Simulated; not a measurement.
# SrAl2Pb2 with W on a Pb site: unfolded bands, part 4 of 4

How much of the parent's band structure survives the defect in SrAl2Pb2 with W on a Pb site? Spin–orbit coupling is left out of the bands unless a step names it.

DFT, PBEsol, plane-wave PAW, default files, scalar-relativistic.

So far. Step 3 (Unfolding onto the small cell): The largest force component on a free atom is 0.009 eV/Å, so the atoms are at rest for these settings too. At the Fermi level the DOS is 9.68 states/eV a cell, and on the broadened curves Al 3p holds 25 % of the total there.

## 4. Other settings: scf.mixing.preconditioner = "none"

This step: DFT, PBEsol, plane-wave PAW, default files, scalar-relativistic; changed: scf.mixing.preconditioner = "none".

Some settings are changed to see whether the read-outs move.

File input.yaml:

```yaml
crystal:
  lattice:
    - [-4.46, 4.46, 0.0]
    - [2.23, 6.69, 5.595]
    - [6.69, 2.23, -5.595]
  atoms:
    - { symbol: Pb, position: [0.381386543, 0.618613457, 0.381386543] }
    - { symbol: Pb, position: [0.8558984247, 0.9027910262, 0.6145878755] }
    - { symbol: W, position: [0.399772443, 0.100227557, 0.899772443] }
    - { symbol: Pb, position: [0.8558984247, 0.3854121245, 0.0972089738] }
    - { symbol: Pb, position: [0.6294097769, 0.3705902231, 0.6294097769] }
    - { symbol: Pb, position: [0.1074303731, 0.6294524663, 0.8443132126] }
    - { symbol: Pb, position: [0.6345869467, 0.8654130533, 0.1345869467] }
    - { symbol: Pb, position: [0.1074303731, 0.1556867874, 0.3705475337] }
    - { symbol: Sr, position: [-0.0037419242, 0.0037419242, -0.0037419242] }
    - { symbol: Sr, position: [0.5015643474, 0.245797425, 0.2489261198] }
    - { symbol: Sr, position: [-0.0123603109, 0.5123603109, 0.4876396891] }
    - { symbol: Sr, position: [0.5015643474, 0.7510738802, 0.754202575] }
    - { symbol: Al, position: [0.4768494978, 0.3429435192, 0.8722442205] }
    - { symbol: Al, position: [0.019271619, 0.6220350458, 0.1133144619] }
    - { symbol: Al, position: [0.4720077971, 0.8866855381, 0.3779649542] }
    - { symbol: Al, position: [0.0524512035, 0.1277557795, 0.6570564808] }
    - { symbol: Al, position: [0.0524512035, 0.3429435192, 0.8722442205] }
    - { symbol: Al, position: [0.4720077971, 0.6220350458, 0.1133144619] }
    - { symbol: Al, position: [0.019271619, 0.8866855381, 0.3779649542] }
    - { symbol: Al, position: [0.4768494978, 0.1277557795, 0.6570564808] }
kpoints:
  mp_grid: { grid: [6, 6, 6] }
scf:
  occupations: { method: fermi_dirac, width: 0.05 }
  n_extra_bands: 23
  mixing: { preconditioner: none }
hamiltonian:
  xc: pbesol
  pseudopotentials: { kind: paw }
output:
  forces: true
  stress: true
  eigenstates:
    kpoints:
      - [0.0, 0.0, 0.0]
      - [0.0, 0.16666667, 0.16666667]
      - [0.0, 0.33333333, 0.33333333]
      - [0.0, 0.5, 0.5]
      - [0.0, -0.33333333, -0.33333333]
      - [0.0, -0.16666667, -0.16666667]
      # [... 11 more points ...]
      - [-0.3154275, -0.34228625, -0.02685875]
      - [-0.42057, -0.289715, 0.130855]
    e_range: [-9.0, 4.0]
    unfold: { supercell_matrix: [[1, -1, 0], [2, 1, 2], [0, 1, 2]] }
```

Launch:

```
$ dft run input.yaml --threads 2 --pin off --max-ram 6144MiB --backend cpu --events-out ev --progress --plain --runs-dir out
```

Numbers of over 12 decimals in the logs are rounded to 6 here.

The program printed:

```text
[...]
Crystal: 20 atoms, lattice volume = 445.174 Å³
Basis set: ecut = 420 eV, 8689 PW (Γ), exchange–correlation on 90×128×128 points (8 copies of the dense FFT grid, shifted against one another)
Bands: 111, of which v1, the nominal top of the filled ones, is band 88 counted from 1 (87 counted from 0)
Symmetry: 4 space group operations
[...]
k-points: 46 of 216 (time reversal used)
[...]
SCF iter   1: F=—  HF=-110703.164342 eV  |F-HF|=—  |Δ(HF+E_count)|=         —  Δρ=4.09e-3  dr2=1.85e-1  ethr=1.77e-3  ⟨swp⟩=11.3  Hψ=31342  notcnv=0  defer=239
[...]
SCF iter  10: F=-110703.144207 eV  HF=-110703.144207 eV  |F-HF|=2.62e-8  |Δ(HF+E_count)|=   6.61e-8  Δρ=4.97e-6  dr2=9.15e-8  ethr=5.68e-11  ⟨swp⟩=14.5  Hψ=31578  notcnv=0
SCF 1 converged in 10 iterations: F = -110703.144207 eV  dr2 = 9.15e-8
[...]
SCF converged after 10 iterations
Free energy (F): -110703.144207 eV
[...]
Internal energy: -110703.065531 eV  (E = F + TS)
E sigma→0 (E₀):  -110703.104869 eV
Entropy (-TS):   -0.078676 eV (-3.934 meV/atom)
Fermi energy:    11.496967 eV
[...]
--- Forces (eV/Å), atoms counted from 1 ---
  atom   1  Pb    -0.00000000     0.00000000    -0.00527740
  atom   2  Pb    -0.00087467    -0.00087467    -0.00603992
  atom   3  W     -0.00000000     0.00000000     0.00136640
  atom   4  Pb     0.00087467     0.00087467    -0.00603992
  atom   5  Pb     0.00000000    -0.00000000     0.00406698
  atom   6  Pb    -0.00012525    -0.00012525     0.00856313
  atom   7  Pb    -0.00000000     0.00000000    -0.00182846
  atom   8  Pb     0.00012525     0.00012525     0.00856313
  atom   9  Sr    -0.00000000     0.00000000     0.00180786
  atom  10  Sr     0.00181366     0.00181366     0.00289681
  atom  11  Sr     0.00000000    -0.00000000    -0.00348598
  atom  12  Sr    -0.00181366    -0.00181366     0.00289681
  atom  13  Al    -0.00326698    -0.00010286    -0.00272391
  atom  14  Al     0.00373323     0.00306985     0.00081706
  atom  15  Al    -0.00373323    -0.00306985     0.00081706
  atom  16  Al     0.00326698     0.00010286    -0.00272391
  atom  17  Al    -0.00010286    -0.00326698    -0.00272391
  atom  18  Al     0.00306985     0.00373323     0.00081706
  atom  19  Al    -0.00306985    -0.00373323     0.00081706
  atom  20  Al     0.00010286     0.00326698    -0.00272391
  max |Σ_I F_I| component: 1.38e-4 eV/Å
--- Stress (GPa, compression-positive) ---
       12.463238      -0.230941      -0.000000
       -0.230941      12.463238      -0.000000
       -0.000000      -0.000000      14.484526
  P = ⅓ Tr σ = 13.1370 GPa (131.370 kbar)
--- Band table (eV; the first three rows and the last of 46) ---
  k-point 0: bands = [... 84 lower, 10.5943, 10.7360, 10.9802, 11.1695, 11.3278, 11.5680, 11.8421, 12.0234, ... 19 higher]
  k-point 1: bands = [... 84 lower, 10.5425, 10.6282, 11.1368, 11.2206, 11.4935, 11.5262, 11.6005, 11.9711, ... 19 higher]
  k-point 2: bands = [... 84 lower, 10.5579, 10.7094, 11.0165, 11.1444, 11.4936, 11.7104, 11.8081, 12.1128, ... 19 higher]
  k-point 45: bands = [... 84 lower, 10.4397, 10.8694, 11.4310, 11.4626, 11.6178, 11.7104, 11.9489, 12.2669, ... 19 higher]
```

Wall time 5.6 min (2 threads of Arm Neoverse V1, shared host); peak memory 1.9 GiB.

A(k,E), total over k along the path and E. Zero: Fermi level.

Ten even steps from '0' (0.01 eV⁻¹) to '9' (3.18 eV⁻¹), each cell a mean:
```
23455454443244462449523
24362224755424822446555
22543333235534422275675
32332232223634323224675
13542211111344321443875
53214211112243245456444
54211233223364445444445
75222111211232367764432
36212311122344343237344
33522223222354343223545
42331122323455324464433
41254667652513524432255
53346222445111135874311
14211333122000141113012
01400101211101210102000
11241000003333421000300
22134110023332112000110
11213777752111111000032
11112222310000011100001
00000000001111100000000
00000000000000000000000
00000000000000000000000
```
Columns: k along the path (Å⁻¹) from 0 to 3.89 (not evenly spaced); rows upwards: E (eV) from -8.7 to 3.47.

Peaks of A(k,E) at the labelled points: for each region the eleven nearest the zero at most, each over 6 % of that point's highest, and the highest may be left out; weight and spread sum the levels within three half widths or 0.3 eV, so near peaks share levels. Peaks of the spectral function, the first 40 of 66 rows:

```
point  weight on  E (eV)  A (1/eV)  weight near the peak  rms spread of levels (eV)
    Γ      total   -2.36     1.997                 0.817                      0.105
    Γ      total   -1.62     1.619                  0.63                      0.116
    Γ      total    -0.9     3.153                  1.14                      0.067
    Γ      total   -0.52     2.882                 1.292                      0.151
    Γ      total   -0.18     2.684                 0.998                      0.114
    Γ      total    0.36     1.963                 1.355                       0.16
    Γ      total    0.56     2.661                 1.233                      0.108
    Γ      total     1.5     1.598                 0.538                      0.106
    Γ      total    1.86     1.379                 0.422                      0.066
    Γ      total    2.34     1.372                 0.432                      0.082
    Γ      total    2.76     0.787                 0.557                      0.126
    X      total   -2.24     0.763                 0.221                      0.074
    X      total   -1.56     1.762                 0.589                      0.059
    X      total   -1.22     0.593                 0.116                          0
    X      total   -0.76       0.4                 0.182                      0.165
    X      total   -0.32     0.903                 0.359                      0.122
    X      total    0.08     1.925                 0.734                      0.129
    X      total    0.54     0.685                 0.256                      0.105
    X      total    1.14     0.887                 0.259                      0.092
    X      total     1.5     1.116                  0.35                      0.122
    X      total    1.86     2.166                 0.911                        0.1
    X      total    2.04     1.537                 0.911                        0.1
    P      total    -2.3     1.187                 0.429                      0.132
    P      total      -2     2.018                 0.624                      0.055
    P      total   -1.16     0.609                 0.155                          0
    P      total   -0.36     1.197                 0.625                      0.119
    P      total    0.08     0.763                 0.233                      0.066
    P      total    0.54     0.582                  0.14                          0
    P      total    1.16     0.742                 0.277                      0.113
    P      total    1.64     1.066                 0.434                      0.116
    P      total    2.42     2.435                 1.042                      0.096
    P      total     2.6     2.277                 1.727                      0.185
    P      total    2.84     3.045                 1.417                       0.13
    N      total   -1.68     1.927                 1.324                      0.191
    N      total   -1.48     2.431                 1.043                      0.107
    N      total   -1.02      2.02                  0.64                      0.041
    N      total   -0.48      1.44                 0.711                      0.092
    N      total    -0.3     1.986                 0.711                      0.092
    N      total    0.02     2.915                 1.097                      0.086
    N      total    0.18     2.201                 1.389                       0.14
```

Levels are drawn here with a half width of 0.1 eV, so heights of A(k,E) don't compare between steps with other widths.

The free energy moves by 0.0 meV an atom against the base run.

## 5. Results

* least gap of the main run, on its meshes and path: under 0.05 eV or none
* weight of the stored levels near the edges (6 eV each way at most) held by levels of under half a state: 73 %, in 31.0 levels a point
* strongest listed peak within 13 eV of the zero, at 1486.7 eV: 1.1 eV binding, mostly W 5d
* strongest listed peak within 13 eV of the zero, at 21.2 eV: 1.1 eV binding, mostly W 5d
* W 5d centre of the filled part: -2.00 eV (5.9 states an atom)

In words: In SrAl2Pb2 with W on a Pb site, 3 % of the unfolded weight of the stored levels near the edges (6 eV each way at most) lies in levels of weight 0.8 or more, which follow one band of the small cell, and 73 % in levels under 0.5 (counting the strongest levels, 40 or so a point); close or degenerate levels can share a band's weight without a visible splitting, and the cell has no clear gap on its mesh. At 21.2 eV the valence spectrum has its highest listed peak within 10.8 eV at 1.1 eV (W 5d). At 1486.7 eV the valence spectrum has its highest listed peaks within 13 eV at 1.1 eV (W 5d), 6.0 eV (mixed, Pb 6p leading) and 10.9 eV (mixed, Pb 5d leading), and the deeper Pb 5d line at 17.4 eV is higher still (without the spin–orbit splitting that a measurement shows). The shell named is the one with most of the intensity, cross sections included, not always the one with most states there. Semilocal functionals put filled localised shells such as Pb 5d too near the top of the filled states. Spin–orbit coupling is left out, which matters for the heavy atoms here. Point labels of the unfolded spectra are those of the small cell's ideal zone; band tables of other cells use their own zones, and a strained cell shifts the points a little. One cell of 20 atoms and one direction of each star were sampled; over many such cells the split levels would merge into broadened bands.

[Logs are printed without paths, hosts, clocks, repeated set-up lines and the standing remarks that a program may print on its own settings, such as how far it seeks lower states.]

[Hosts, paths, dates, database ids (printed as entryN), source tags and the programs' standing remarks are cut or masked in the printed files.]

[Maps of the electrostatic potential energy from the program leave out the sawtooth potential of an applied field or a dipole correction, so their vacuum need not be flat; work functions include it.]
